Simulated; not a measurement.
# V_Si (+2) in a 64-atom cell of SiC (F-43m), part 2 of 2

One charge state (+2) of a vacancy in SiC (F-43m), run in a cell of 64 host atoms with 1 Si taken out.

Plane-wave PAW DFT, r2SCAN; relaxation and single points of a defect supercell at fixed charge in a uniform background.

So far: The starting structure; Relaxing the atoms, r2SCAN.

## Step 3: Single point

Level of this step: plane-wave PAW DFT, r2SCAN; single point of a charged defect supercell on the structure relaxed with r2SCAN; PAW set soft_1.

Defect states can disperse in a cell of this size, so the energy is taken again at a 2×2×2 shifted mesh, on the relaxed structure. This run also reports how far each state near the gap is spread.

The sampling is now a 2×2×2 shifted mesh.

The input, qp2.point/input.yaml:

```yaml
crystal:
  checkpoint: "../qp2.relax.run"
  host: checkpoint
total_charge: 2
basis:
  ecutwfc: 500
  xc_grid: 2
hamiltonian:
  xc: r2scan
  pseudopotentials: { kind: paw, paw: { folder: soft_1 } }
kpoints:
  mp_grid: { grid: [2, 2, 2], shift: [0.5, 0.5, 0.5] }
scf:
  occupations: { method: fermi_dirac, width: 0.01 }
  max_iter: 100
output:
  forces: true
  eigenvalues: true
  charged_corrections:
    epsilon: 7.06
    static_epsilon: 10.43
    defect_position: [0.5, 0.5, 0.5]
  eigenstates: { localisation: true }
  populations: true
  band_densities: [{ bands: [v1, v1] }, { bands: [c1, c1] }]
  write_density: true
  write_potential: true
  volumetric_format: npy
  elf: true
checkpoint:
  read: "../qp2.relax.run"
  write: "../qp2.point.run"
  compress: false
  write_wavefunctions: false
  write_every: 100000
```

Started as:

```console
> dft run input.yaml --threads 8 --pin off --max-ram 15073MiB --backend cpu --events-out ev --progress --plain --runs-dir out
```

Numbers of over 12 decimals in the logs are rounded to 6 here.

The log of the run:

```text
[...]
crystal.checkpoint: the structure is that of <dir>, a `relax` run, at its step 6: its result, under r2scan at a charge of 2 e; 63 atoms read, 0 with a starting moment; crystal.structure_sha256 for this input is
[...]
Crystal: 63 atoms, lattice volume = 661.501 Å³
Basis set: ecut = 500 eV, 16831 PW (Γ), exchange–correlation on 128×128×128 points (8 copies of the dense FFT grid, shifted against one another)
Bands: 188, of which v1, the nominal top of the filled ones, is band 125 counted from 1 (124 counted from 0)
Symmetry: 1 space group operations
[...]
k-points: 4 of 8 (time reversal used)
[...]
Stability of the state it starts from, as read at its close in the unpolarized treatment: not read negative (Ritz values of 1 − χ₀K, real part plus size of imaginary part, from 1.0 to 1.9, by its mixing steps under no symmetry)
[...]
SCF iter   9: F=-27893.906938 eV  HF=-27893.906938 eV  |F-HF|=2.87e-9  |Δ(HF+E_count)|=   2.83e-8  Δρ=1.35e-6  dr2=1.88e-8  dr2_τ=1.21e-9  ethr=4.00e-11  ⟨swp⟩=16.8  Hψ=5891  notcnv=0
SCF 1 converged in 9 iterations: F = -27893.906938 eV  dr2 = 1.88e-8
[...]
SCF converged after 9 iterations
Free energy (F): -27893.906938 eV
[...]
Internal energy: -27893.906938 eV  (E = F + TS)
E sigma→0 (E₀):  -27893.906938 eV
Fermi energy:    8.957435 eV
[...]
--- Forces (eV/Å), atoms counted from 1 ---
  atom   1  Si    -0.01783114    -0.01749132     0.01869095
  atom   2  Si     0.01294948    -0.02657009     0.02688049
  [... 5 atoms left out ...]
  atom   8  C      0.19476820     0.21381733    -0.20533747
  [... 18 atoms left out ...]
  atom  27  Si    -0.14970213     0.05893945     0.07520027
  atom  28  Si    -0.14978785    -0.07487763    -0.05853107
  [... 2 atoms left out ...]
  atom  31  C      0.03297807     0.11517025    -0.11526846
  [... 10 atoms left out ...]
  atom  42  Si    -0.07228922     0.05865097     0.14789606
  [... 1 atom left out ...]
  atom  44  Si     0.05456525    -0.07520223     0.14855508
  [... 1 atom left out ...]
  atom  46  C      0.11742395     0.11541977    -0.03172021
  [... 3 atoms left out ...]
  atom  50  Si    -0.07486673    -0.14884238    -0.05570313
  atom  51  Si     0.05599914    -0.14997988     0.07635679
  [... 1 atom left out ...]
  atom  53  C      0.11521277     0.02848282    -0.11752286
  [... 10 atoms left out ...]
  max |Σ_I F_I| component: 5.51e-3 eV/Å
--- Charged-cell corrections in eV (Makov–Payne, q = +2.000 e, ε = 7.060 of the electrons, 10.430 with the ions) ---
[...]
E_corr1          = +1.328327  (monopole, q²α_M/2εL)
  F Makov-Payne    = n/a  (the rows are of the electrons' constant alone; dft place-levels tells what screens the charge)
[...]
--- Band table (eV) ---
[...]
[... further k-points left out ...]
--- Löwdin populations: 63 sites ---
  site symbol       q [e]
     0     Si      2.9249
     1     Si      2.9187
  [... 5 atoms left out ...]
     7      C      4.5946
  [... 18 atoms left out ...]
    26     Si      2.9244
    27     Si      2.9245
  [... 2 atoms left out ...]
    30      C      4.6467
  [... 10 atoms left out ...]
    41     Si      2.9244
  [... 1 atom left out ...]
    43     Si      2.9245
  [... 1 atom left out ...]
    45      C      4.6467
  [... 3 atoms left out ...]
    49     Si      2.9245
    50     Si      2.9245
  [... 1 atom left out ...]
    52      C      4.6470
  [... 10 atoms left out ...]
  spilling = 0.010090 (of n_electrons = 250.000000)
--- Band densities, each state counted as filled ---
  window                                       electrons  max residual (eV)  cut levels
  bands: [v1, v1]                               2.000000             3.4e-9           1
  bands: [c1, c1]                               2.000000             3.2e-4           0
```

Wall time 56 s (8 threads of Arm Neoverse N1, shared host); peak memory 3.1 GiB; 7.2 min of CPU time.

Under r2SCAN at a 2×2×2 shifted mesh the largest force component on this structure is 0.40 eV/Å, so it isn't at rest in these settings.

States next to the filling edge at the first k-point, on the run's own zero (eigenstates.tsv). The participation number counts the atoms that a state is spread over, of 63; bands count from 0.

```tsv
spin	band	energy (eV)	occupation	participation	largest share on	share
both	119	8.278	2.00	35.0	C13	0.08
both	120	8.279	2.00	35.0	C39	0.08
both	121	8.328	2.00	13.6	C31	0.15
both	122	8.391	2.00	41.7	C30	0.04
both	123	8.672	2.00	42.9	C5	0.05
both	124	8.673	2.00	42.9	C7	0.05
both	125	9.360	0.00	3.2	C8	0.55
both	126	9.691	0.00	6.3	C53	0.36
both	127	9.692	0.00	6.3	C46	0.28
both	128	11.894	0.00	58.9	Si2	0.02
both	129	11.895	0.00	58.9	Si4	0.03
```

Under r2SCAN at the first k-point of a 2×2×2 shifted mesh, the highest filled state is spread over 43 of 63 atoms, and the lowest empty one, 0.69 eV above it, is spread over 3 of 63 atoms.

Valence electrons by atom (Löwdin), nearest atoms first, with the excess over far atoms of the same element, which can also hold differences between inequivalent host sites (the log counts sites from 0):

```tsv
atom	distance from the centre (Å)	electrons	excess
C53	2.10	4.647	-0.282
C46	2.10	4.647	-0.283
C31	2.10	4.647	-0.283
C8	2.19	4.595	-0.335
Si51	3.09	2.924	0.000
Si50	3.09	2.924	0.000
Si28	3.09	2.924	0.000
Si44	3.09	2.925	0.000
```

Smooth density of the highest filled band in the ac plane at fractional y = 0.500, through the centre, with atoms of Si within 0.45 Å of it.

Values in units of 1e-3 Å⁻³, 13 rows by 16 columns, each cell a mean:
```
1.0 1.7 0.8 0.2 0.2 1.2 4.0 3.9 1.4 1.7 0.8 0.2 0.1 1.0 3.2 2.8
0.9 2.5 2.2 1.0 0.6 1.7 3.3 2.7 1.1 2.0 2.0 0.9 0.5 2.0 3.6 2.1
0.2 0.8 1.1 1.0 0.9 1.3 0.7 0.2 0.2 0.9 1.7 1.2 0.7 1.1 0.9 0.3
0.1 0.5 2.0 2.1 0.7 0.7 0.3 0.1 0.1 0.4 1.3 1.3 0.8 1.1 0.5 0.1
0.5 1.5 3.3 3.2 1.0 0.8 0.5 0.2 0.3 0.9 2.0 1.5 1.2 2.2 1.7 0.7
1.2 1.8 1.0 0.6 0.3 0.5 0.4 0.1 0.1 0.4 0.7 0.3 0.4 1.2 1.9 1.5
1.0 1.6 0.6 0.1 0.1 0.4 0.5 0.2 0.0 0.1 0.2 0.1 0.0 0.5 2.4 2.1
1.2 2.6 1.5 0.4 0.4 1.2 1.4 0.7 0.3 0.3 0.4 0.2 0.3 1.3 4.6 4.2
0.5 1.9 2.2 1.2 1.0 1.8 1.5 0.7 0.3 0.6 0.8 0.7 1.0 1.5 1.8 1.2
0.1 0.4 0.8 0.8 0.7 1.0 0.5 0.2 0.1 0.5 1.4 1.0 0.7 0.9 0.4 0.1
0.2 0.9 1.9 1.5 0.9 1.7 1.0 0.3 0.2 1.2 3.8 3.1 0.7 1.6 1.2 0.3
0.9 2.0 1.8 0.7 0.7 2.2 2.5 1.7 1.2 1.7 2.1 1.2 0.4 2.0 2.6 1.3
1.0 1.3 0.6 0.1 0.1 0.7 1.3 1.3 1.1 1.3 0.6 0.1 0.1 0.6 1.3 1.1
```
Columns run along a (8.7 Å), rows up along c (8.7 Å). Atoms in or near the plane, at fractional coordinates: Si at (0.00, 0.00), Si at (0.25, 0.25), Si at (0.00, 0.50), Si at (0.25, 0.75), Si at (0.50, 0.00), Si at (0.75, 0.25), Si at (0.75, 0.75).

Smooth density of the lowest empty band in the ac plane at fractional y = 0.500, through the centre, with atoms of Si within 0.45 Å of it.

Values in units of 1e-2 Å⁻³, 13 rows by 16 columns, each cell a mean:
```
0.1 0.1 0.1 0.1 0.0 0.0 0.0 0.0 0.0 0.0 0.0 0.0 0.0 0.1 0.1 0.1
0.1 0.1 0.3 0.3 0.0 0.0 0.0 0.0 0.0 0.0 0.0 0.0 0.2 0.3 0.2 0.1
0.0 0.1 0.3 0.3 0.0 0.0 0.0 0.0 0.0 0.0 0.0 0.0 0.2 0.4 0.2 0.0
0.0 0.0 0.0 0.0 0.1 0.3 0.4 0.3 0.2 0.4 0.3 0.1 0.0 0.0 0.0 0.0
0.0 0.0 0.0 0.0 0.2 1.1 1.5 0.8 0.6 1.3 1.4 0.5 0.0 0.0 0.0 0.0
0.0 0.0 0.0 0.0 0.2 0.9 1.2 0.6 0.4 1.0 1.1 0.4 0.0 0.0 0.0 0.0
0.0 0.0 0.0 0.0 0.2 0.6 0.6 0.3 0.2 0.5 0.6 0.3 0.1 0.0 0.0 0.0
0.0 0.0 0.0 0.0 0.3 1.0 1.2 0.7 0.6 1.3 1.4 0.5 0.0 0.0 0.0 0.0
0.0 0.0 0.0 0.0 0.2 0.9 1.1 0.7 0.6 1.1 1.1 0.4 0.0 0.1 0.0 0.0
0.0 0.0 0.1 0.1 0.1 0.1 0.2 0.2 0.2 0.2 0.1 0.1 0.1 0.1 0.1 0.0
0.0 0.1 0.4 0.4 0.0 0.0 0.0 0.0 0.0 0.0 0.0 0.0 0.2 0.5 0.2 0.1
0.1 0.1 0.2 0.2 0.0 0.0 0.0 0.0 0.0 0.0 0.0 0.0 0.1 0.2 0.2 0.1
0.1 0.1 0.0 0.0 0.0 0.0 0.0 0.0 0.0 0.0 0.0 0.0 0.0 0.0 0.1 0.1
```
Columns run along a (8.7 Å), rows up along c (8.7 Å). Atoms in or near the plane, at fractional coordinates: Si at (0.00, 0.00), Si at (0.25, 0.25), Si at (0.00, 0.50), Si at (0.25, 0.75), Si at (0.50, 0.00), Si at (0.75, 0.25), Si at (0.75, 0.75).

Valence density in the ac plane at fractional y = 0.500, through the centre, with atoms of Si within 0.45 Å of it. It is the smooth field of the valence electrons, not physical close to the nuclei.

Values in e/Å³, 13 rows by 16 columns, each cell a mean:
```
0.26 0.37 0.24 0.11 0.09 0.18 0.35 0.32 0.26 0.38 0.24 0.11 0.09 0.18 0.35 0.32
0.26 0.32 0.34 0.29 0.27 0.33 0.34 0.28 0.26 0.32 0.34 0.29 0.27 0.34 0.34 0.28
0.09 0.17 0.34 0.30 0.25 0.36 0.23 0.10 0.08 0.17 0.33 0.30 0.24 0.37 0.24 0.11
0.07 0.16 0.33 0.27 0.21 0.33 0.19 0.07 0.05 0.13 0.30 0.27 0.21 0.35 0.22 0.09
0.22 0.29 0.35 0.32 0.29 0.28 0.16 0.07 0.05 0.12 0.24 0.29 0.30 0.36 0.32 0.24
0.30 0.39 0.26 0.13 0.09 0.10 0.07 0.05 0.04 0.06 0.09 0.10 0.11 0.20 0.36 0.35
0.18 0.33 0.20 0.08 0.05 0.05 0.04 0.03 0.03 0.04 0.05 0.05 0.06 0.14 0.31 0.24
0.32 0.38 0.29 0.17 0.13 0.12 0.08 0.04 0.04 0.08 0.13 0.14 0.15 0.24 0.37 0.36
0.15 0.24 0.36 0.35 0.31 0.30 0.15 0.06 0.05 0.13 0.29 0.34 0.31 0.39 0.29 0.17
0.06 0.15 0.31 0.22 0.18 0.31 0.18 0.06 0.05 0.13 0.30 0.23 0.17 0.32 0.21 0.08
0.12 0.21 0.37 0.35 0.30 0.38 0.25 0.14 0.12 0.20 0.35 0.35 0.30 0.39 0.26 0.14
0.31 0.37 0.32 0.23 0.21 0.28 0.36 0.34 0.31 0.37 0.31 0.22 0.20 0.27 0.36 0.34
0.20 0.34 0.21 0.09 0.07 0.15 0.32 0.26 0.20 0.34 0.22 0.09 0.07 0.15 0.32 0.26
```
Columns run along a (8.7 Å), rows up along c (8.7 Å). Atoms in or near the plane, at fractional coordinates: Si at (0.00, 0.00), Si at (0.25, 0.25), Si at (0.00, 0.50), Si at (0.25, 0.75), Si at (0.50, 0.00), Si at (0.75, 0.25), Si at (0.75, 0.75).

From the caveats of place-levels on the r2SCAN run of this state at a 2×2×2 shifted mesh, each cut to its opening words:

- charge +2: it parts from the run at its places by a charge that spreads by about 2 Å along one vector (1.5 Å or more is wide), by its potential at epsilon 7.06, taken for [...]
- charge +2: a band-filling correction moves a carrier to the host's band edge, which changes its energy by -0.234 eV
- charge +2: the host's ions (past the first shell or, of a walk that freed a part, those that it held) aren't shown at rest: they stand up to 0.066 Å off their sites, 0.55 [...]

## Step 4: What came out

```yaml
charge: +2
total_moment: none, the run has no spin polarisation
energy_gained_in_the_first_finished_relaxation_of_this_state_as_set_up: 3.19 eV, from the randomly displaced start
largest_displacement_from_the_ideal_sites: 0.31 Å
atoms_nearest_to_the_centre: C 2.10, C 2.10, C 2.10, C 2.19, Si 3.09, Si 3.09, Si 3.09, Si 3.09, Si 3.09, Si 3.09, Si 3.10, Si 3.10, Si 3.10, Si 3.11 Å
highest_filled_state_at_the_first_k_point: spread over 43 of 63 atoms
lowest_empty_state_at_the_first_k_point: 0.69 eV above it, spread over 3 of 63 atoms
```

At charge +2 the cell relaxes by 3.19 eV from its start (a figure that depends in part on that start) in its first finished relaxation; after the last one (r2SCAN) atoms stand up to 0.31 Å from the ideal sites; at the first k-point the highest filled state is spread over 43 of 63 atoms and the lowest empty one lies 0.69 eV above it. place-levels (r2SCAN) holds charge +2 at 0 μB (lowest) and 2 μB (0.08 eV over the lowest), and puts (+2/+1) at -0.35 eV (with band filling) above the valence top, with a gap of 1.69 eV. The energy fell by 3.186 eV from the randomly displaced start; against the sites as typed, C8 ends farthest off, by 0.31 Å, once the mean shift is taken out. Against a neutral run at the same places, place-levels reads the difference in charge as wide (2.01 Å where it is widest against the cell, wide from 1.51 Å); the carrier so read can be that of either run. Under r2SCAN at a 2×2×2 shifted mesh, the place-levels run that reads this state adds a band-filling term of -0.23 eV, which it does where it finds carriers beyond a band edge of the host. Limits: the images are only 8.7 Å apart; r2SCAN makes the gap too small and tends to spread out bound carriers; force components of up to 0.40 eV/Å remain in a run at the final settings.

[Logs are printed without paths, hosts, clocks, repeated set-up lines and the standing remarks that a program may print on its own settings, such as how far it seeks lower states.]

[Hosts, paths, dates, database ids (printed as entryN), source tags and the programs' standing remarks are cut or masked in the printed files.]

[A defect's name tells the site on which it was built; relaxed atoms can leave that site.]

[For some hosts the program warned that the k-mesh of the response run may be too coarse for force constants and the static dielectric constant; such warnings are not shown here.]
